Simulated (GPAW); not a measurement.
# Co K ELNES/XANES of TlCo2Se2 (I4/mmm) from DFT, part 2 of 3

What does one-electron theory with a core hole give for the Co K edge of TlCo2Se2 (I4/mmm)?

GPAW 26.7.0; X-ray absorption from dipole matrix elements to empty bands, plane-wave PAW LDA.

So far. Step 2 (Ground state of the crystal): The mesh shows no gap, so the system is treated as a metal and the core electron is put at the Fermi level (neutral cell). Step 3 (Reference energy of the supercell): The iterations didn't settle within their limit, so this step gives no result.

**4. Spectrum with XCH, Co atom 4**

The holes are 5.4 Å apart. In GPAW the data set carries the hole's charge, so charge=0 means a charged cell and charge=-1 a neutral one. The excited electron is kept in the cell, where it fills the lowest empty states and screens the hole. After the field has converged, empty bands are computed with the density fixed and the dipole matrix elements are summed.

The absorber has 4 Se at 2.37 Å (tetrahedral, site symmetry -4m2).

The input, xas.py:

```python
import numpy as np
from ase import Atoms
from ase.parallel import parprint, paropen
from gpaw import GPAW, PW, FermiDirac, Mixer, MixerDif, setup_paths
from gpaw.test import gen
setup_paths.insert(0, '.')
gen('Co', name='fch1s', xcname='LDA', corehole=(1, 0, 1), write_xml=True)
from gpaw.mpi import world
world.barrier()

atoms = Atoms('Tl2Se4Co4',
    cell=[[3.8314, -3.8314, 0],
     [3.8314, 3.8314, 0],
     [-1.9157, 1.9157, 6.72005]],
    scaled_positions=[[0, 0, 0],
     [0.5, 0.5, 0],
     [0.6463, 0, 0.2926],
     [0.1463, 0.5, 0.2926],
     [0.3537, 0, 0.7074],
     [0.8537, 0.5, 0.7074],
     [0.5, 0.25, 0.5],
     [0, 0.75, 0.5],
     [0, 0.25, 0.5],
     [0.5, 0.75, 0.5]],
    magmoms=[0.0, 0.0, 0.0, 0.0, 0.0, 0.0, 3.0, 3.0, -3.0, -3.0],
    pbc=True)
atoms.calc = calc = GPAW(legacy_gpaw=True, mode=PW(430, force_complex_dtype=True), xc='LDA', setups={6: 'fch1s'},
    kpts={'size': (3, 3, 3), 'gamma': True}, occupations=FermiDirac(0.1),
    charge=-1, mixer=MixerDif(0.05, 8, 50), maxiter=150,
    convergence={'density': 0.0001, 'eigenstates': 1e-6}, txt='scf.txt')
energy = atoms.get_potential_energy() + calc.get_reference_energy()
ef = calc.get_fermi_level()
out = dict(energy=energy, fermi=ef, forces=atoms.get_forces().tolist(), magmoms=atoms.get_magnetic_moments().tolist())
parprint(f'all-electron energy {energy:.4f} eV, Fermi level {ef:.4f} eV')
ev = np.array([[calc.get_eigenvalues(k, s) for k in range(len(calc.get_ibz_k_points()))] for s in range(calc.get_number_of_spins())])
out['homo'], out['lumo'], out['counts'] = ev[ev < ef].max(), ev[ev > ef].min(), sorted(set((ev < ef).sum((0, 2)).tolist()))
out['filled'] = (ev[:, 0] < ef).sum(1).tolist()

from ase.units import Ha
from gpaw.xas import dipole_matrix_elements
nb = int(calc.get_number_of_electrons() / 2) + 140
top, nb = nb, nb + 8 + nb // 12
nscf = calc.fixed_density(kpts={'size': (4, 3, 4), 'gamma': True}, nbands=nb,
    convergence={'bands': top, 'eigenstates': 5e-3}, maxiter=60, txt='nscf.txt')
cell = atoms.cell.array
ops = [cell.T @ U.T @ np.linalg.inv(cell.T) for U in nscf.wfs.kd.symmetry.op_scc]
E = np.arange(-6, 34, 0.1)
fwhm = np.interp(E, [4, 25], [1.33, 3.5])
Y, X, zero, highest = 0, 0, 1e9, 1e9
for spin in range(nscf.get_number_of_spins()):
    wfs = nscf.wfs
    mine = wfs.bd.get_slice()  # this rank's bands
    A = dipole_matrix_elements(wfs.setups[6])
    eps = np.zeros((wfs.kd.nibzkpts, nb))
    d = np.zeros((3, A.shape[1], wfs.kd.nibzkpts, nb), complex)
    for kpt in wfs.kpt_u:
        if kpt.s == spin and 6 in kpt.P_ani:
            eps[kpt.k, mine] = kpt.eps_n * Ha
            d[:, :, kpt.k, mine] = (kpt.weight * wfs.nspins / 2) ** 0.5 * np.inner(A, kpt.P_ani[6])
    world.sum(eps)
    world.sum(d)
    T = np.einsum('amkn,bmkn->abkn', d, d.conj()).real
    T = sum(np.einsum('ai,ijkn,bj->abkn', R, T, R) for R in ops) / len(ops)
    empty = eps > ef
    zero, highest = min(zero, eps[empty].min()), min(highest, eps[:, top - 1].min())
    lines = [(eps, T, empty)] if spin == 0 else lines + [(eps, T, empty)]
for eps, T, empty in lines:
    f = np.einsum('aakn->akn', T).reshape(3, -1)
    x = eps.ravel() - zero
    w = np.interp(x, E, fwhm) / 2.35482
    g = np.exp(-0.5 * ((E[:, None] - x) / w) ** 2) / (w * (2 * np.pi) ** 0.5)
    Y = Y + (f * empty.ravel()) @ g.T
    X = X + (f * ~empty.ravel()) @ g.T
out.update(E=E.round(2).tolist(), xas=Y.tolist(), xes=X.tolist(), zero=zero, valid=highest - zero, nk=len(eps), nb=nb)
for i in range(0, len(E), 10):
    parprint(f'{E[i]:7.2f}', *(f'{v:10.3e}' for v in Y[:, i]))
import json
with paropen('out.json', 'w') as f:
    json.dump(out, f)
```

On the command line:

```console
$ OMP_NUM_THREADS=1 mpirun -n 4 gpaw python xas.py
```

Numbers of over 12 decimals in the logs are rounded to 6 here.

Output:

```text
Input parameters:
  charge: -1
  convergence: {density: 0.0001,
                eigenstates: 1e-06}
  kpts: {gamma: True,
         size: (3, 3, 3)}
  maxiter: 150
  mixer: {backend: pulay,
          beta: 0.05,
          method: difference,
          nmaxold: 8,
          weight: 50}
  mode: {ecut: 430.0,
         force_complex_dtype: True,
         name: pw}
  occupations: {fixmagmom: False,
                name: fermi-dirac,
                width: 0.1}
  setups: {6: fch1s}

Initialize ...

[... PAW data sets ...]

Reference energy: -1507185.143975  # eV

Spin-polarized calculation.
Initial magnetic moment: 0.000000

[... convergence settings ...]
Symmetries present (total): 2
  [... symmetry matrices ...]

27 k-points: 3 x 3 x 3 Monkhorst-Pack grid
10 k-points in the irreducible part of the Brillouin zone
       k-points in crystal coordinates                weights
   0:     0.00000000    0.00000000    0.00000000          1/27
   1:     0.00000000    0.00000000    0.33333333          2/27
   2:     0.00000000    0.33333333    0.00000000          2/27
   3:     0.00000000    0.33333333    0.33333333          4/27
   4:     0.33333333    0.00000000   -0.33333333          2/27
   5:     0.33333333    0.00000000    0.00000000          2/27
   6:     0.33333333    0.00000000    0.33333333          2/27
   7:     0.33333333    0.33333333   -0.33333333          4/27
   8:     0.33333333    0.33333333    0.00000000          4/27
   9:     0.33333333    0.33333333    0.33333333          4/27

Wave functions: Plane wave expansion
  Cutoff energy: 430.000 eV
  Number of coefficients (min, max): 3977, 4003
  Pulay-stress correction: 0.000000 eV/Ang^3 (de/decut=0.000000)
  Using FFTW library
  Wavefunction extrapolation:
    Improved wavefunction reuse through dual PAW basis

Occupation numbers: Fermi-Dirac:
  width: 0.1000  # eV

Eigensolver
   Davidson(niter=2)

Densities:
  Coarse grid: 27*27*35 grid
  Fine grid: 54*54*70 grid
  Total Charge: 0.000000

Density mixing:
  Method: difference
  Backend: pulay
  Linear mixing parameter: 0.05
  old densities: 8
  Width of damping distribution: 1.1
  Damping of long wavelength oscillations: 50

[... Hamiltonian set-up ...]
Number of atoms: 10
Number of atomic orbitals: 70
Number of bands in calculation: 57
Number of valence electrons: 87
Bands to converge: occupied

... initialized

Initializing position-dependent things.

Density initialized from atomic densities
Creating initial wave functions:
  57 bands from LCAO basis set

               Co
        Se        Se
         Co        Co
             Coe

            Se
        Tl        Tl

Atomic positions and initial magnetic moments

Positions:
   0 Tl     0.000000    0.000000    0.000000    ( 0.0000,  0.0000,  0.0000)
   1 Tl     3.831400    0.000000    0.000000    ( 0.0000,  0.0000,  0.0000)
   2 Se     1.915700   -1.915700    1.966287    ( 0.0000,  0.0000,  0.0000)
   3 Se     1.915700    1.915700    1.966287    ( 0.0000,  0.0000,  0.0000)
   4 Se     0.000000   -0.000000    4.753763    ( 0.0000,  0.0000,  0.0000)
   5 Se     3.831400   -0.000000    4.753763    ( 0.0000,  0.0000,  0.0000)
   6 Co     1.915700    0.000000    3.360025    ( 0.0000,  0.0000,  3.0000)
   7 Co     1.915700    3.831400    3.360025    ( 0.0000,  0.0000,  3.0000)
   8 Co     0.000000    1.915700    3.360025    ( 0.0000,  0.0000, -3.0000)
   9 Co     3.831400    1.915700    3.360025    ( 0.0000,  0.0000, -3.0000)

Unit cell:
           periodic     x           y           z      points  spacing
  1. axis:    yes    3.831400   -3.831400    0.000000    27     0.1861
  2. axis:    yes    3.831400    3.831400    0.000000    27     0.2007
  3. axis:    yes   -1.915700    1.915700    6.720050    35     0.1920

  Lengths:   5.418418   5.418418   7.245611
  Angles:   90.000000 111.956980  90.000000

Effective grid spacing dv^(1/3) = 0.1977

[...]
iter:  92  -104.844361c  -6.38c -3.72    -0.1114
iter:  93  -104.844303c  -6.47c -3.77    -0.1170
iter:  94  -104.844126c  -5.93  -3.86    -0.1275
iter:  95  -104.844086c  -5.80  -3.92    -0.1336
iter:  96  -104.844036c  -6.19c -4.13c   -0.1352

Converged after 96 iterations.

Dipole moment: (0.003278, 0.003278, -0.000000) |e|*Ang

Total magnetic moment: (0.000000, 0.000000, -0.135238)
Local magnetic moments:
   0 Tl ( 0.000000,  0.000000, -0.000148)
   1 Tl ( 0.000000,  0.000000, -0.000148)
   2 Se ( 0.000000,  0.000000, -0.002081)
   3 Se ( 0.000000,  0.000000, -0.002081)
   4 Se ( 0.000000,  0.000000, -0.002081)
   5 Se ( 0.000000,  0.000000, -0.002081)
   6 Co ( 0.000000,  0.000000, -0.121789)
   7 Co ( 0.000000,  0.000000,  0.367101)
   8 Co ( 0.000000,  0.000000, -0.186090)
   9 Co ( 0.000000,  0.000000, -0.171195)

Energy contributions relative to reference atoms: (reference = -1507185.143975)

Kinetic:       +134.968696
Potential:     -125.190567
External:        +0.000000
XC:            -115.246028
Entropy (-ST):   -0.439759
Local:           +0.843742
SIC:             +0.000000
--------------------------
Free energy:   -105.063916
Extrapolated:  -104.844036

Spin contamination: 0.541142 electrons
Showing only first 2 kpts
                      Up                     Down
 Kpt  Band  Eigenvalues  Occupancy  Eigenvalues  Occupancy
  0    41      6.74912    0.99764      6.80133    0.99603
  0    42      7.05847    0.95048      6.98019    0.97674
  0    43      7.22650    0.78148      7.16595    0.86758
  0    44      7.42818    0.32245      7.48828    0.20693

  1    41      6.67842    0.99884      6.73197    0.99801
  1    42      7.19451    0.83120      7.02558    0.96386
  1    43      7.23175    0.77237      7.24422    0.74970
  1    44      7.37313    0.45212      7.42256    0.33485

Fermi level: 7.35392

No gap
No difference between direct/indirect transitions

Forces in eV/Ang:
  0 Tl   -0.01496   -0.01496    0.00000
  1 Tl    0.01496    0.01496    0.00000
  2 Se   -0.00080   -0.30261    0.99272
  3 Se    0.00080    0.30261    0.99272
  4 Se   -0.30261   -0.00080   -0.99272
  5 Se    0.30261    0.00080   -0.99272
  6 Co    0.00011    0.00011    0.00000
  7 Co   -0.00010   -0.00010    0.00000
  8 Co    0.00011    0.00011    0.00000
  9 Co   -0.00009   -0.00009    0.00000
Scalar-relativistic atomic LDA calculation for Co (Cobalt, Z=27)
Core hole in 1s state (1s occupation: 1.0)
600 radial gridpoints.
|------------------------------------------------|
|------------------------------------------------|
[... the atom generator's iteration count ...]

Energy contributions:
-------------------------
Kinetic:    +1117.527765
XC:           -49.533280
Potential:  -2174.368641
-------------------------
Total:      -1106.374157

state      eigenvalue         ekin         rmax
-----------------------------------------------
1s^1.0 :  -290.074414   367.184648        0.037
2s^2.0 :   -35.766375    70.465480        0.209
2p^6.0 :   -31.568416    70.010072        0.166
3s^2.0 :    -4.531985    15.727089        0.647
3p^6.0 :    -3.199134    14.176885        0.646
3d^7.0 :    -0.908936     9.869605        0.615
4s^2.0 :    -0.553139     1.874503        2.055
4p^0.0 :    -0.331654     1.233177        2.485
-----------------------------------------------
(units: Bohr and Hartree)

Generating PAW setup
Kinetic energy of the core from tauc = 1052.72427146323
Cutoffs:
rc(s)=1.900
rc(p)=2.000
rc(d)=1.900
rc(vbar)=1.710
rc(comp)=1.900
rc(nct)=2.000

Kinetic energy of the core states: 1044.691527
Charge: 1.0
Core electrons: 17.0
Valence electrons: 9.0
Pseudo-core charge: 0.800532
Shape function alpha=2.770
Pseudo-electron charge 4.516357
state    eigenvalue         norm
--------------------------------
4s(2) :    -0.553139     1.014595
*s    :     0.446861
4p(0) :    -0.331654     0.998497
*p    :     0.668346
3d(7) :    -0.908936     0.240948
*d    :     0.091064
--------------------------------

Diagonalizing with gridspacing h=0.050

state   all-electron     PAW
-------------------------------
4s:      -0.553139    -0.553334
4p:      -0.331654    -0.331796
3d:      -0.908936    -0.909580
*f:                   -0.020264
-------------------------------
all-electron energy -1507289.9880 eV, Fermi level 7.3539 eV
  -6.00  1.638e-33  1.638e-33  3.042e-33
  -5.00  6.165e-26  6.165e-26  1.111e-25
  -4.00  1.042e-19  1.042e-19  1.856e-19
  -3.00  8.035e-15  8.035e-15  1.452e-14
  -2.00  2.905e-11  2.905e-11  5.502e-11
  -1.00  5.196e-09  5.196e-09  1.059e-08
  -0.00  5.228e-08  5.228e-08  1.105e-07
[...]
31.00  4.235e-07  4.235e-07  4.363e-07
  32.00  4.530e-07  4.530e-07  4.622e-07
  33.00  4.736e-07  4.736e-07  4.701e-07
```

The job ended after 5.3 min (4 MPI ranks of Intel Xeon Platinum 8488C (Sapphire Rapids), shared host; peak memory 0.58 GiB).

The Co K spectrum, Co atom 4, excited-electron core hole (neutral cell) (energy from the lowest empty level; intensity scaled to a mean of 1 over the first 20 eV; polarised curves are means over the symmetry-equivalent atoms):

| E (eV) | isotropic | ε ⊥ c | ε ∥ c |
| --- | --- | --- | --- |
| -2.0 | 0.00 | 0.00 | 0.00 |
| -1.5 | 0.00 | 0.00 | 0.00 |
| -1.0 | 0.02 | 0.01 | 0.03 |
| -0.5 | 0.09 | 0.06 | 0.13 |
| 0.0 | 0.19 | 0.14 | 0.30 |
| 0.5 | 0.23 | 0.18 | 0.34 |
| 1.0 | 0.19 | 0.17 | 0.24 |
| 1.5 | 0.19 | 0.20 | 0.19 |
| 2.0 | 0.24 | 0.25 | 0.23 |
| 2.5 | 0.26 | 0.26 | 0.27 |
| 3.0 | 0.25 | 0.23 | 0.28 |
| 3.5 | 0.21 | 0.19 | 0.25 |
| 4.0 | 0.23 | 0.20 | 0.29 |
| 4.5 | 0.37 | 0.30 | 0.50 |
| 5.0 | 0.60 | 0.48 | 0.83 |
| 5.5 | 0.85 | 0.71 | 1.15 |
| 6.0 | 1.09 | 0.96 | 1.34 |
| 6.5 | 1.28 | 1.24 | 1.36 |
| 7.0 | 1.41 | 1.51 | 1.22 |
| 7.5 | 1.42 | 1.62 | 1.02 |
| 8.0 | 1.31 | 1.53 | 0.88 |
| 8.5 | 1.16 | 1.31 | 0.86 |
| 9.0 | 1.03 | 1.05 | 0.99 |
| 9.5 | 0.98 | 0.86 | 1.22 |
| 10.0 | 1.02 | 0.82 | 1.41 |
| 10.5 | 1.10 | 0.91 | 1.46 |
| 11.0 | 1.18 | 1.08 | 1.39 |
| 11.5 | 1.26 | 1.23 | 1.30 |
| 12.0 | 1.31 | 1.33 | 1.27 |
| 12.5 | 1.34 | 1.37 | 1.28 |
| 13.0 | 1.36 | 1.38 | 1.30 |
| 13.5 | 1.38 | 1.41 | 1.30 |
| 14.0 | 1.40 | 1.46 | 1.28 |
| 14.5 | 1.43 | 1.50 | 1.28 |
| 15.0 | 1.44 | 1.51 | 1.29 |
| 15.5 | 1.43 | 1.49 | 1.30 |
| 16.0 | 1.39 | 1.45 | 1.28 |
| 16.5 | 1.35 | 1.41 | 1.22 |
| 17.0 | 1.29 | 1.36 | 1.15 |
| 17.5 | 1.24 | 1.31 | 1.09 |
| 18.0 | 1.21 | 1.28 | 1.09 |
| 18.5 | 1.22 | 1.26 | 1.14 |
| 19.0 | 1.25 | 1.26 | 1.23 |
| 19.5 | 1.29 | 1.27 | 1.33 |
| 20.0 | 1.30 | 1.25 | 1.41 |
| 20.5 | 1.30 | 1.22 | 1.46 |
| 21.0 | 1.28 | 1.18 | 1.47 |
| 21.5 | 1.26 | 1.16 | 1.46 |
| 22.0 | 1.25 | 1.17 | 1.42 |
| 22.5 | 1.26 | 1.19 | 1.38 |
| 23.0 | 1.27 | 1.24 | 1.34 |
| 23.5 | 1.28 | 1.27 | 1.30 |
| 24.0 | 1.28 | 1.29 | 1.25 |
| 24.5 | 1.27 | 1.29 | 1.21 |
| 25.0 | 1.24 | 1.28 | 1.16 |
| 25.5 | 1.21 | 1.25 | 1.12 |
| 26.0 | 1.18 | 1.22 | 1.09 |
| 26.5 | 1.15 | 1.18 | 1.07 |
| 27.0 | 1.12 | 1.15 | 1.05 |
| 27.5 | 1.10 | 1.13 | 1.04 |
| 28.0 | 1.08 | 1.11 | 1.03 |
| 28.5 | 1.07 | 1.09 | 1.03 |
| 29.0 | 1.07 | 1.09 | 1.04 |
| 29.5 | 1.08 | 1.08 | 1.06 |
| 30.0 | 1.09 | 1.09 | 1.09 |
| 30.5 | 1.12 | 1.11 | 1.13 |
| 31.0 | 1.16 | 1.15 | 1.18 |
| 31.5 | 1.20 | 1.19 | 1.22 |
| 32.0 | 1.23 | 1.23 | 1.25 |

Main maxima below 30 eV (height): 0.4 eV (0.23), 2.6 eV (0.26), 7.3 eV (1.43), 15.0 eV (1.44), 20.1 eV (1.30) and 23.7 eV (1.28). A K edge sees empty p states. The first eV above the zero hold little dipole weight, as the lowest empty bands are of d character; the main edge, of 4p character, rises through 0.6 near 5 eV above the zero.

**5. Cell without a hole, the energy reference**

The cell and mesh change for the next run, so it gets a reference energy of its own.

The input, scf.py:

```python
import numpy as np
from ase import Atoms
from ase.parallel import parprint, paropen
from gpaw import GPAW, PW, FermiDirac, Mixer, MixerDif, setup_paths
from gpaw.test import gen
setup_paths.insert(0, '.')
gen('Co', name='nch1s', xcname='LDA', corehole=(1, 0, 0), write_xml=True)
from gpaw.mpi import world
world.barrier()

atoms = Atoms('TlSe2Co2',
    cell=[[0, -3.8314, 0],
     [-3.8314, 0, 0],
     [1.9157, -1.9157, -6.72005]],
    scaled_positions=[[0, 0, 0],
     [0.6463, 0.3537, 0.7074],
     [0.3537, 0.6463, 0.2926],
     [0.25, 0.25, 0.5],
     [0.75, 0.75, 0.5]],
    magmoms=[0.0, 0.0, 0.0, 3.0, -3.0],
    pbc=True)
atoms.calc = calc = GPAW(legacy_gpaw=True, mode=PW(430, force_complex_dtype=True), xc='LDA', setups={3: 'nch1s'},
    kpts={'size': (5, 5, 5), 'gamma': True}, occupations=FermiDirac(0.1),
    charge=0, mixer=MixerDif(0.05, 8, 50), maxiter=150,
    convergence={'density': 0.0001, 'eigenstates': 1e-6}, txt='scf.txt')
energy = atoms.get_potential_energy() + calc.get_reference_energy()
ef = calc.get_fermi_level()
out = dict(energy=energy, fermi=ef, forces=atoms.get_forces().tolist(), magmoms=atoms.get_magnetic_moments().tolist())
parprint(f'all-electron energy {energy:.4f} eV, Fermi level {ef:.4f} eV')
ev = np.array([[calc.get_eigenvalues(k, s) for k in range(len(calc.get_ibz_k_points()))] for s in range(calc.get_number_of_spins())])
out['homo'], out['lumo'], out['counts'] = ev[ev < ef].max(), ev[ev > ef].min(), sorted(set((ev < ef).sum((0, 2)).tolist()))
out['filled'] = (ev[:, 0] < ef).sum(1).tolist()
import json
with paropen('out.json', 'w') as f:
    json.dump(out, f)
```

On the command line:

```console
$ OMP_NUM_THREADS=1 mpirun -n 4 gpaw python scf.py
```

Output:

```text
Input parameters:
  convergence: {density: 0.0001,
                eigenstates: 1e-06}
  kpts: {gamma: True,
         size: (5, 5, 5)}
  maxiter: 150
  mixer: {backend: pulay,
          beta: 0.05,
          method: difference,
          nmaxold: 8,
          weight: 50}
  mode: {ecut: 430.0,
         force_complex_dtype: True,
         name: pw}
  occupations: {fixmagmom: False,
                name: fermi-dirac,
[...]
<dir> UserWarning: Initial realspace grid (20,20,35) inconsistent with symmetries.
  warnings.warn(
<dir> UserWarning: Using symmetrized grid: (35,35,35).

  warnings.warn('Using symmetrized grid: ({},{},{}).\n'.format(*N_c))
<dir> UserWarning: Initial realspace grid (20,20,35) inconsistent with symmetries.
  warnings.warn(
<dir> UserWarning: Using symmetrized grid: (35,35,35).

  warnings.warn('Using symmetrized grid: ({},{},{}).\n'.format(*N_c))
all-electron energy -757489.4636 eV, Fermi level 7.4186 eV
[key lines of the parts left out:]
Converged after 18 iterations.
Dipole moment: (-0.000001, -0.000001, 0.000000) |e|*Ang
Free energy:    -30.844942
Fermi level: 7.41863
```

Wall time 33 s (4 MPI ranks); peak memory 0.42 GiB; 2.2 min of CPU time.

(Continued in part 3 of 3.)

[Banner, clock and machine lines of the logs are left out without a mark of their own.]

[Logs are printed without paths, hosts, clocks, repeated set-up lines and the standing remarks that a program may print on its own settings, such as how far it seeks lower states.]

[Hosts, paths, dates, database ids (printed as entryN), source tags and the programs' standing remarks are cut or masked in the printed files.]

[Lists of maxima count a maximum above −3 eV only where it reaches 4 % of the highest in the window and stands out from its surroundings by 2 % of it (1.5 % where it reaches 55 %); shoulders and weaker maxima are passed over, and of the rest the first, up to two pre-edge ones and the few strongest are named.]
